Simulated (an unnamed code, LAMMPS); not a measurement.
**Aqueous Ca2+ and TFSI-, 2.6 mol of salt per kg of water at 280 K (188 atoms): cheaper and dearer calculations compared**

Aim: see how far forces, energy, pressure and gap of aqueous Ca2+ and TFSI-, 2.6 mol of salt per kg of water at 280 K (188 atoms) move when the settings change, and what each change costs. A setting counts as converged where the r.m.s. difference of forces stays under 1 % of the r.m.s. force.

Main program and level: unnamed code; Kohn-Sham DFT, PBE+D4, PAW (set soft_2), plane waves.

### 1. Starting point

The cell holds 188 atoms: 4 N, 8 S, 58 O, 8 C, 24 F, 84 H and 2 Ca. Its edges and angles: a = 12.906 Å, b = 12.906 Å, c = 12.906 Å, α = 90.0°, β = 90.0°, γ = 90.0°. 42 H2O, 2 Ca2+, 4 TFSI- placed at random, at 1.51 g/cm³; overlaps pushed apart, then 10 ps at 420 K with divalent ions of Li, Roberts, Chakravorty and Merz (J. Chem. Theory Comput. 9, 2733 (2013)); MMFF94 bonds, angles, torsions, charges and radii (Halgren, J. Comput. Chem. 17, 490 (1996)) in harmonic and 12-6 forms; SPC/E water (Berendsen, Grigera and Straatsma, J. Phys. Chem. 91, 6269 (1987)). Snapshot after 20 ps at 280 K and fixed volume.

Limits known from the start: The network of contacts between molecules at the start is that of the classical potential that made the cell, and needn't be the one that DFT or experiment would give. The density was typed from a rule of thumb and may lie off the real one at this temperature. Sampling is at Γ alone, for a cell whose shortest periodic width is 13 Å.

### 2. How the cell was made

A classical potential makes the cell.

This step: classical MD, divalent ions of Li, Roberts, Chakravorty and Merz (J. Chem. Theory Comput. 9, 2733 (2013)); MMFF94 bonds, angles, torsions, charges and radii (Halgren, J. Comput. Chem. 17, 490 (1996)) in harmonic and 12-6 forms; SPC/E water (Berendsen, Grigera and Straatsma, J. Phys. Chem. 91, 6269 (1987)) (LAMMPS 22 Jul 2025 - Update 4).

File in.lmp:

```
# aqueous Ca2+ and TFSI-, 2.6 mol of salt per kg of water
units real
atom_style full
boundary p p p
bond_style harmonic
angle_style harmonic
dihedral_style opls
improper_style harmonic
special_bonds lj 0 0 0.5 coul 0 0 0.75
read_data data.lmp
neigh_modify delay 0 every 1 check yes one 4000
comm_modify cutoff 12.0
timestep 0.5
thermo_style custom step time temp pe press density
thermo_modify norm yes
# push overlapping molecules apart
pair_style soft 2.6
pair_coeff * * 0.0
variable a equal ramp(1,60)
fix ad all adapt 1 pair soft a * * v_a
velocity all create 420 164971 mom yes dist gaussian
fix lim all nve/limit 0.03
fix lan all langevin 420 420 50 164972 zero yes
thermo 1000
run 3000 post no
unfix ad
pair_style lj/cut/coul/long 9.0
pair_modify mix arithmetic tail yes
pair_coeff 1 1 0.0721 3.5530   # N
pair_coeff 2 2 0.2681 3.4180   # S
pair_coeff 3 3 0.0763 3.0960   # O
pair_coeff 4 4 0.0678 3.3680   # C
pair_coeff 5 5 0.0801 2.5590   # F
pair_coeff 6 6 0.1553 3.1660   # O
# [... 21 lines left out ...]
compute msd all msd com yes
thermo 5000
fix md all nvt temp 280 280 100
run 20000 post no
print "== T280: mean square displacement over the hold $(c_msd[4]:%.2f) A^2"
unfix md
uncompute msd
write_dump all custom T280.dump id type xs ys zs modify sort id
```

Started as:

```
lmp -in in.lmp -log none -nocite
```

Numbers of over 12 decimals in the logs are rounded to 6 here.

What it wrote:

```text
LAMMPS (22 Jul 2025 - Update 4)
Reading data file ...
  orthogonal box = (0 0 0) to (12.90586 12.90586 12.90586)
  188 atoms
  orthogonal box = (0 0 0) to (12.90586 12.90586 12.90586)
  140 bonds
  142 angles
  96 dihedrals
   Step          Time           Temp          PotEng         Press         Density
         0   0              420            0.51798249    -6351.6513      1.5119998
      1000   500            398.44142      1.1194219      22989.055      1.5119998
      2000   1000           401.06392      1.0314725      16936.177      1.5119998
      3000   1500           401.24098      1.0196349      28609.701      1.5119998
PPPM initialization ...
  G vector (1/distance) = 0.30024001
  grid = 8 8 8
  estimated relative force accuracy = 7.7286088e-05
   Step          Time           Temp          PotEng         Press         Density
      3000   1500           401.24098      1.5798116      28772.075      1.5119998
      3100   1550           401.24098     -3.9348565     -3138.9994      1.5119998
      3200   1600           401.24098     -4.2305819      354.25578      1.5119998
      3300   1650           401.24098     -4.2910253      392.01561      1.5119998
Minimization stats:
  Stopping criterion = max iterations
  Energy initial, next-to-last, final =
      1.57981156750376  -4.29066660668503  -4.29102531629282
  Force two-norm initial, final = 763.56626 11.517722
  Iterations, force evaluations = 300 596
   Step          Time           Temp          PotEng         Press         Density
         0   0              420           -4.2910253      614.37628      1.5119998
      1000   500            408.21283     -2.9949691      6931.1446      1.5119998
      2000   1000           429.53398     -3.1450449      458.10015      1.5119998
   Step          Time           Temp          PotEng         Press         Density
      2000   1000           553.95072     -3.494686       4151.585       1.5119998
[... 5 lines left out ...]
   Step          Time           Temp          PotEng         Press         Density
[... 4 lines left out ...]
   Step          Time           Temp          PotEng         Press         Density
[... 2 lines left out ...]
     25000   24000          269.35329     -3.8839973     -5225.0093      1.5119998
     30000   29000          294.85461     -3.9377255     -3534.3413      1.5119998
     35000   34000          255.58872     -3.8630695     -2774.2392      1.5119998
     37000   36000          277.1324      -3.8315129     -8169.486       1.5119998
== T280: mean square displacement over the hold 4.02 A^2
```

The input also reads data.lmp (atoms, bonds and types; not printed here).

### 3. Plane-wave single point

This run is the reference for what follows, at a cutoff of 420 eV.

File input.yaml:

```yaml
crystal:
  lattice:
    - [12.90586, 0.0, 0.0]
    - [0.0, 12.90586, 0.0]
    - [0.0, 0.0, 12.90586]
  atoms:
    - { symbol: "N", position: [0.7888, 0.97669, 0.00228] }
    - { symbol: S, position: [0.79303, 0.85538, 0.00709] }
    - { symbol: O, position: [0.69513, 0.79425, 0.03168] }
    - { symbol: O, position: [0.8749, 0.81463, 0.07562] }
    - { symbol: C, position: [0.8261, 0.82384, 0.86763] }
    - { symbol: F, position: [0.83074, 0.90858, 0.80352] }
    - { symbol: F, position: [0.75881, 0.75352, 0.81849] }
    - { symbol: F, position: [0.92144, 0.78076, 0.86474] }
    - { symbol: S, position: [0.6788, 0.01534, 0.97227] }
    - { symbol: O, position: [0.66293, 0.02728, 0.86304] }
    - { symbol: O, position: [0.59125, 0.96908, 0.02737] }
    - { symbol: C, position: [0.69522, 0.14682, 0.03411] }
    - { symbol: F, position: [0.62898, 0.21431, 0.98764] }
    - { symbol: F, position: [0.67313, 0.14432, 0.13598] }
    - { symbol: F, position: [0.79201, 0.18814, 0.01587] }
    - { symbol: "N", position: [0.99173, 0.88337, 0.452] }
    - { symbol: S, position: [0.89314, 0.82833, 0.40752] }
    - { symbol: O, position: [0.90999, 0.72447, 0.36849] }
    - { symbol: O, position: [0.84749, 0.89082, 0.32717] }
    - { symbol: C, position: [0.80953, 0.83269, 0.52952] }
    - { symbol: F, position: [0.71054, 0.8627, 0.5029] }
    - { symbol: F, position: [0.84377, 0.89856, 0.60408] }
    - { symbol: F, position: [0.80049, 0.73919, 0.57915] }
    - { symbol: S, position: [0.05641, 0.80836, 0.52385] }
    - { symbol: O, position: [0.00489, 0.73596, 0.5943] }
    - { symbol: O, position: [0.13481, 0.75746, 0.46236] }
    - { symbol: C, position: [0.10934, 0.91094, 0.60091] }
    - { symbol: F, position: [0.04188, 0.98949, 0.61687] }
    - { symbol: F, position: [0.14414, 0.88328, 0.69626] }
    - { symbol: F, position: [0.19246, 0.9581, 0.56299] }
    - { symbol: "N", position: [0.14884, 0.2058, 0.98699] }
    - { symbol: S, position: [0.18839, 0.1125, 0.05889] }
    [... 150 atom lines left out ...]
    - { symbol: H, position: [0.74889, 0.71787, 0.19102] }
    - { symbol: O, position: [0.98865, 0.42713, 0.16776] }
    - { symbol: H, position: [0.05673, 0.45094, 0.13942] }
    - { symbol: H, position: [0.99195, 0.35112, 0.18245] }
    - { symbol: Ca, position: [0.8837, 0.54465, 0.30376] }
    - { symbol: Ca, position: [0.52633, 0.80094, 0.10025] }
kpoints:
  mp_grid: { grid: [1, 1, 1] }
hamiltonian:
  xc: pbe
  dispersion: d4
scf:
  occupations: { method: fixed }
output:
  forces: true
  stress: true
  populations: true
  dos:
    method: { smearing: { sigma: 0.1 } }
    de: 0.1
    projected: { site_lists: { C: [C], Ca: [Ca], F: [F], H: [H], "N": ["N"] } }
  eigenvalues: true
  write_density: true
  write_potential: true
  volumetric_format: npy
  elf: true
```

Started as:

```
dft run input.yaml --threads 8 --pin off --max-ram 15872MiB --backend cpu --events-out ev --progress --plain --runs-dir out
```

What it wrote:

```text
Engine: dft, x86_64-unknown-linux-gnu
Pseudopotentials: kind: paw
Pseudopotential: N, paw, valence charge 5, recommended cutoff 420 eV (normal), N.paw
Pseudopotential: S, paw, valence charge 6, recommended cutoff 420 eV (normal), S.paw
Pseudopotential: O, paw, valence charge 6, recommended cutoff 420 eV (normal), O.paw
Pseudopotential: C, paw, valence charge 4, recommended cutoff 420 eV (normal), C.paw
Pseudopotential: F, paw, valence charge 7, recommended cutoff 420 eV (normal), F.paw
Pseudopotential: H, paw, valence charge 1, recommended cutoff 420 eV (normal), H.paw
Pseudopotential: Ca, paw, valence charge 10, recommended cutoff 420 eV (normal), Ca.paw
[... 5 lines on functional and potentials left out ...]
Crystal: 188 atoms, lattice volume = 2149.616 Å³
Basis set: ecut = 420 eV, 42115 PW (Γ), exchange–correlation on 180×180×180 points (8 copies of the dense FFT grid, shifted against one another)
Bands: 548, of which v1, the nominal top of the filled ones, is band 360 counted from 1 (359 counted from 0)
Symmetry: 1 space group operations
Space group: P1 (ITA 1), of the structure as read, at distance tolerance 1.3e-4 Å
k-points: 1
[... 15 lines on functional and potentials left out ...]
Initial density: superposition of atomic densities (neutral atoms: chi_scale 0, normalization atom), corrected by the library's trained network
Initial wavefunctions: pseudopotential atomic-orbital guess
Functional: x = pbe(κ = 0.804, μ = 0.219515), c = pbe(β = 0.066725)
SCF iter   1: F=—  HF=-68036.049807 eV  |F-HF|=—  |Δ(HF+E_count)|=         —  Δρ=5.09e-3  dr2=9.34e-1  ethr=1.77e-3  ⟨swp⟩=5.0  Hψ=2064  notcnv=0  defer=185
preconditioner: auto → Resta (q_TF=auto, 2.274 Å⁻¹)  ε∞=2.5  [insulator: Δε(μ)=4.226 eV  Ē_g=16.953 eV  n_scr=436 (ndim 8)  ℏωp=20.8 eV  f_vac=0.284  ε∞_Penn≈2.5]
SCF iter   2: F=—  HF=-68035.720817 eV  |F-HF|=—  |Δ(HF+E_count)|=   3.29e-1  Δρ=2.66e-3  dr2=2.20e-1  ethr=1.30e-4  ⟨swp⟩=3.0  Hψ=785  notcnv=0  defer=185
SCF iter   3: F=—  HF=-68035.657179 eV  |F-HF|=—  |Δ(HF+E_count)|=   6.36e-2  Δρ=1.36e-3  dr2=6.75e-2  ethr=3.06e-5  ⟨swp⟩=3.0  Hψ=697  notcnv=0  defer=186
SCF iter   4: F=—  HF=-68035.634362 eV  |F-HF|=—  |Δ(HF+E_count)|=   2.28e-2  Δρ=4.92e-4  dr2=7.60e-3  ethr=9.38e-6  ⟨swp⟩=3.0  Hψ=780  notcnv=0  defer=186
SCF iter   5: F=—  HF=-68035.632825 eV  |F-HF|=—  |Δ(HF+E_count)|=   1.54e-3  Δρ=3.35e-4  dr2=2.33e-3  ethr=1.06e-6  ⟨swp⟩=2.0  Hψ=701  notcnv=0  defer=186
SCF iter   6: F=—  HF=-68035.632393 eV  |F-HF|=—  |Δ(HF+E_count)|=   4.32e-4  Δρ=1.04e-4  dr2=2.27e-4  ethr=3.23e-7  ⟨swp⟩=2.0  Hψ=699  notcnv=0  defer=186
SCF iter   7: F=—  HF=-68035.632393 eV  |F-HF|=—  |Δ(HF+E_count)|=   5.97e-7  Δρ=3.83e-5  dr2=2.69e-5  ethr=3.15e-8  ⟨swp⟩=2.0  Hψ=699  notcnv=0  defer=183
SCF iter   8: F=—  HF=-68035.633302 eV  |F-HF|=—  |Δ(HF+E_count)|=   9.09e-4  Δρ=1.72e-5  dr2=6.31e-6  ethr=3.74e-9  ⟨swp⟩=2.0  Hψ=723  notcnv=0  defer=183
SCF iter   9: F=—  HF=-68035.633303 eV  |F-HF|=—  |Δ(HF+E_count)|=   5.14e-7  Δρ=6.76e-6  dr2=9.85e-7  ethr=8.77e-10  ⟨swp⟩=2.0  Hψ=700  notcnv=0  defer=183
SCF iter  10: F=—  HF=-68035.633303 eV  |F-HF|=—  |Δ(HF+E_count)|=   3.27e-8  Δρ=2.65e-6  dr2=1.50e-7  ethr=1.37e-10  ⟨swp⟩=2.0  Hψ=699  notcnv=0  defer=183
SCF iter  11: F=-68035.633303 eV  HF=-68035.633303 eV  |F-HF|=1.16e-10  |Δ(HF+E_count)|=   2.89e-8  Δρ=8.47e-7  dr2=1.89e-8  ethr=1.39e-11  ⟨swp⟩=26.0  Hψ=5405  notcnv=0
SCF 1 converged in 11 iterations: F = -68035.633303 eV  dr2 = 1.89e-8
  greatest PAW one-centre occupation: 0.995 electrons in one spin orbital (limit 2), on the Ca atom at site 186 (counted from 0), in its partial waves of l = 0
WARN: The input density's exchange-correlation potential varies sharply where the density is thin. Do not read a vacuum level from v_tot or v_xc, or from such a field of the output density. On a cell that repeats whose density bears no net charge and no dipole along the vacuum's axis use v_es (v_loc + v_h of the components); [...]
SCF converged after 11 iterations
Free energy (F): -68035.633303 eV
Harris-Foulkes:  -68035.633303 eV  (|F-HF|=1.16e-10)
Internal energy: -68035.633303 eV  (E = F + TS)
E sigma→0 (E₀):  -68035.633303 eV
Fermi energy:    0.063285 eV
--- Per-component energies (eV) ---
  E_band       = -6969.243138
  E_kinetic    = 18954.725255
  E_local      = -72507.321287  (includes V_loc(G=0)·N_el)
  E_nonlocal   = 5417.454855
  E_hartree    = 27921.381466
  E_xc         = -8567.562018
  E_vxc        = -10637.935027  (∫ρ·V_xc dr)
  E_paw        = -21870.065219  (= ΣΔE_a)
  E_vpaw       = -4039.024308  (= ΣTr[D̂ρ^β])
  E_aug_tail   = 0.096278  (compensation charges beyond the density's cutoff)
  E_ewald      = -17374.541750
  E_disp       = -9.800883  (pairwise vdW)
  E_smearing   = -0.000000  (= −TS)
  E_closure    = 0.000000  (closes the sum)
  Σ components = -68035.633303   (vs F -68035.633303, Δ=0.00e0)
--- Forces (eV/Å), atoms counted from 1 ---
  atom   1  N      0.84754257    -1.20235927     0.59691129
  atom   2  S     -1.70118378    -3.48471295     1.96104097
  atom   3  O      2.25561002     1.71961020    -1.23111627
  atom   4  O     -0.26345536     1.21483414    -1.23094314
  atom   5  C      0.72428078    -1.14431164    -2.89359184
  atom   6  F     -0.48780754    -0.90261266     1.37371050
  atom   7  F      0.91101505     1.67059970     1.22033192
  atom   8  F     -0.43587575     0.10198768     0.34128034
  atom   9  S     -1.76269289     1.25332256     1.67475757
  atom  10  O      0.27633085     0.19250384    -1.33152922
  atom  11  O      0.01565283     0.58439831    -0.01694176
  atom  12  C     -0.18314655     1.62133671    -0.06464097
  atom  13  F     -0.17580181    -0.47252114     0.17231732
  atom  14  F      0.48595391    -0.12516974    -0.93266183
[...]
atom 187  Ca     0.14693079    -1.11067770    -0.36785847
  atom 188  Ca    -0.46737092    -0.32834840    -0.04382591
  max |Σ_I F_I| component: 3.90e-5 eV/Å
--- Stress (GPa, compression-positive) ---
       -0.838853      -0.377184       0.528685
       -0.377184      -1.070529      -0.036567
        0.528685      -0.036567      -1.495879
  P = ⅓ Tr σ = -1.1351 GPa (-11.351 kbar)
--- Band table (eV) ---
  k-point 0: bands = ["-39.3300", "-38.2724", "-29.0815", "-28.1813", [... 532 levels ...], "11.2967", "11.3326", "11.3683", "11.4259", "11.4402", "11.5095", "11.5267", "11.5677", "11.6003", "11.6092", "11.6626", "11.6734"]
--- Löwdin populations: 188 sites ---
  site symbol       q [e]
     0      N      5.8053
     1      S      3.8796
     2      O      6.7502
[...]
187     Ca      8.2788
  spilling = 0.013234 (of n_electrons = 720.000000)
```

It took 24 s on 8 threads of Intel Xeon Platinum 8488C (Sapphire Rapids), shared host; peak memory 3.5 GiB.

The program notes that the exchange-correlation potential is rough where the density is thin.

Numbers from this run:

```
free energy                                      : -68035.6333 eV
free energy per atom                             : -361.8917 eV/atom
SCF cycles                                       : 11
pressure                                         : -1.135 GPa
r.m.s. force component                           : 0.8389 eV/Å
longest force                                    : 4.36 eV/Å
Fermi energy                                     : 0.06329 eV
gap (highest filled to lowest empty level) : 3.264 eV
spilling of the projection                       : 0.01323
```

The r.m.s. force component of 0.84 eV/Å and the pressure of -1.1 GPa set the scale for the differences below.

### 4. Functional BLYP+D4

BLYP pairs Becke exchange with LYP correlation, a common choice for molecules and liquids; it tends to underbind solids. Besides, the parameters of the dispersion term change with the functional.

This step: Kohn-Sham DFT, BLYP+D4, PAW (set soft_2), plane waves (unnamed code).

input.yaml, the sections that differ from step 3:

```yaml
hamiltonian:
  xc: blyp
  dispersion: d4
output:
  forces: true
  stress: true
  populations: intrinsic
  dos:
    method: { smearing: { sigma: 0.08 } }
    de: 0.1
    projected: { site_lists: { C: [C], Ca: [Ca], F: [F], H: [H], "N": ["N"] } }
  eigenvalues: true
# crystal, kpoints, scf: as in step 3
```

What it wrote:

```text
[...]
Crystal: 188 atoms, lattice volume = 2149.616 Å³
Basis set: ecut = 420 eV, 42115 PW (Γ), exchange–correlation on 180×180×180 points (8 copies of the dense FFT grid, shifted against one another)
Bands: 548, of which v1, the nominal top of the filled ones, is band 360 counted from 1 (359 counted from 0)
Symmetry: 1 space group operations
[...]
k-points: 1
[...]
SCF iter   1: F=—  HF=-74172.898536 eV  |F-HF|=—  |Δ(HF+E_count)|=         —  Δρ=2.30e-1  dr2=8.28e2  ethr=1.77e-3  ⟨swp⟩=40.0  Hψ=8405  notcnv=0  defer=186
[...]
SCF iter  17: F=—  HF=-68263.276043 eV  |F-HF|=—  |Δ(HF+E_count)|=   1.22e-6  Δρ=4.38e-6  dr2=3.56e-7  ethr=2.15e-10  ⟨swp⟩=4.0  Hψ=787  notcnv=0  defer=186
SCF iter  18: F=-68263.276043 eV  HF=-68263.276043 eV  |F-HF|=3.61e-8  |Δ(HF+E_count)|=   1.47e-7  Δρ=1.22e-6  dr2=3.20e-8  ethr=1.39e-11  ⟨swp⟩=25.0  Hψ=4965  notcnv=0
SCF 1 converged in 18 iterations: F = -68263.276043 eV  dr2 = 3.20e-8
[...]
SCF converged after 18 iterations
Free energy (F): -68263.276043 eV
[...]
Internal energy: -68263.276043 eV  (E = F + TS)
E sigma→0 (E₀):  -68263.276043 eV
Fermi energy:    0.230580 eV
[...]
Σ components = -68263.276043   (vs F -68263.276043, Δ=0.00e0)
--- Forces (eV/Å), atoms counted from 1 ---
  atom   1  N      0.90484866    -1.16303949     0.62799777
  atom   2  S     -1.57062496    -3.48716576     2.08407475
  atom   3  O      2.08350332     1.57877979    -1.18403671
  atom   4  O     -0.15605577     1.15283154    -1.12270118
[...]
atom 188  Ca    -0.46163971    -0.34775473    -0.02324059
  max |Σ_I F_I| component: 3.02e-4 eV/Å
--- Stress (GPa, compression-positive) ---
       -0.321746      -0.395531       0.569527
       -0.395531      -0.597737      -0.070289
        0.569527      -0.070289      -0.961067
  P = ⅓ Tr σ = -0.6269 GPa (-6.269 kbar)
--- Band table (eV) ---
[...]
--- intrinsic populations: 188 sites ---
  site symbol       q [e]
     0      N      6.0146
     1      S      3.9182
     2      O      6.9064
[...]
187     Ca      8.2807
  spilling = 0.000000 (of n_electrons = 720.000000)
```

It took 40 s on 8 threads; peak memory 3.5 GiB.

Forces differ from the reference by 83 meV/Å r.m.s., 9.9 % of their size; the pressure by +0.51 GPa and the gap by +0.028 eV. It took 40 s and 18 cycles; the reference's time can't be set against it, since the two runs asked for unlike analyses.

(Part 1 of 4 ends here.)

[Logs are printed without paths, hosts, clocks, repeated set-up lines and the standing remarks that a program may print on its own settings, such as how far it seeks lower states.]

[Hosts, paths, dates, database ids (printed as entryN), source tags and the programs' standing remarks are cut or masked in the printed files.]

[The MMFF94 radii named for the starting cell were scaled by 0.96; in molecules described by MMFF94, hydrogen bound to N, O or S took a small fixed 12-6 site in their place.]
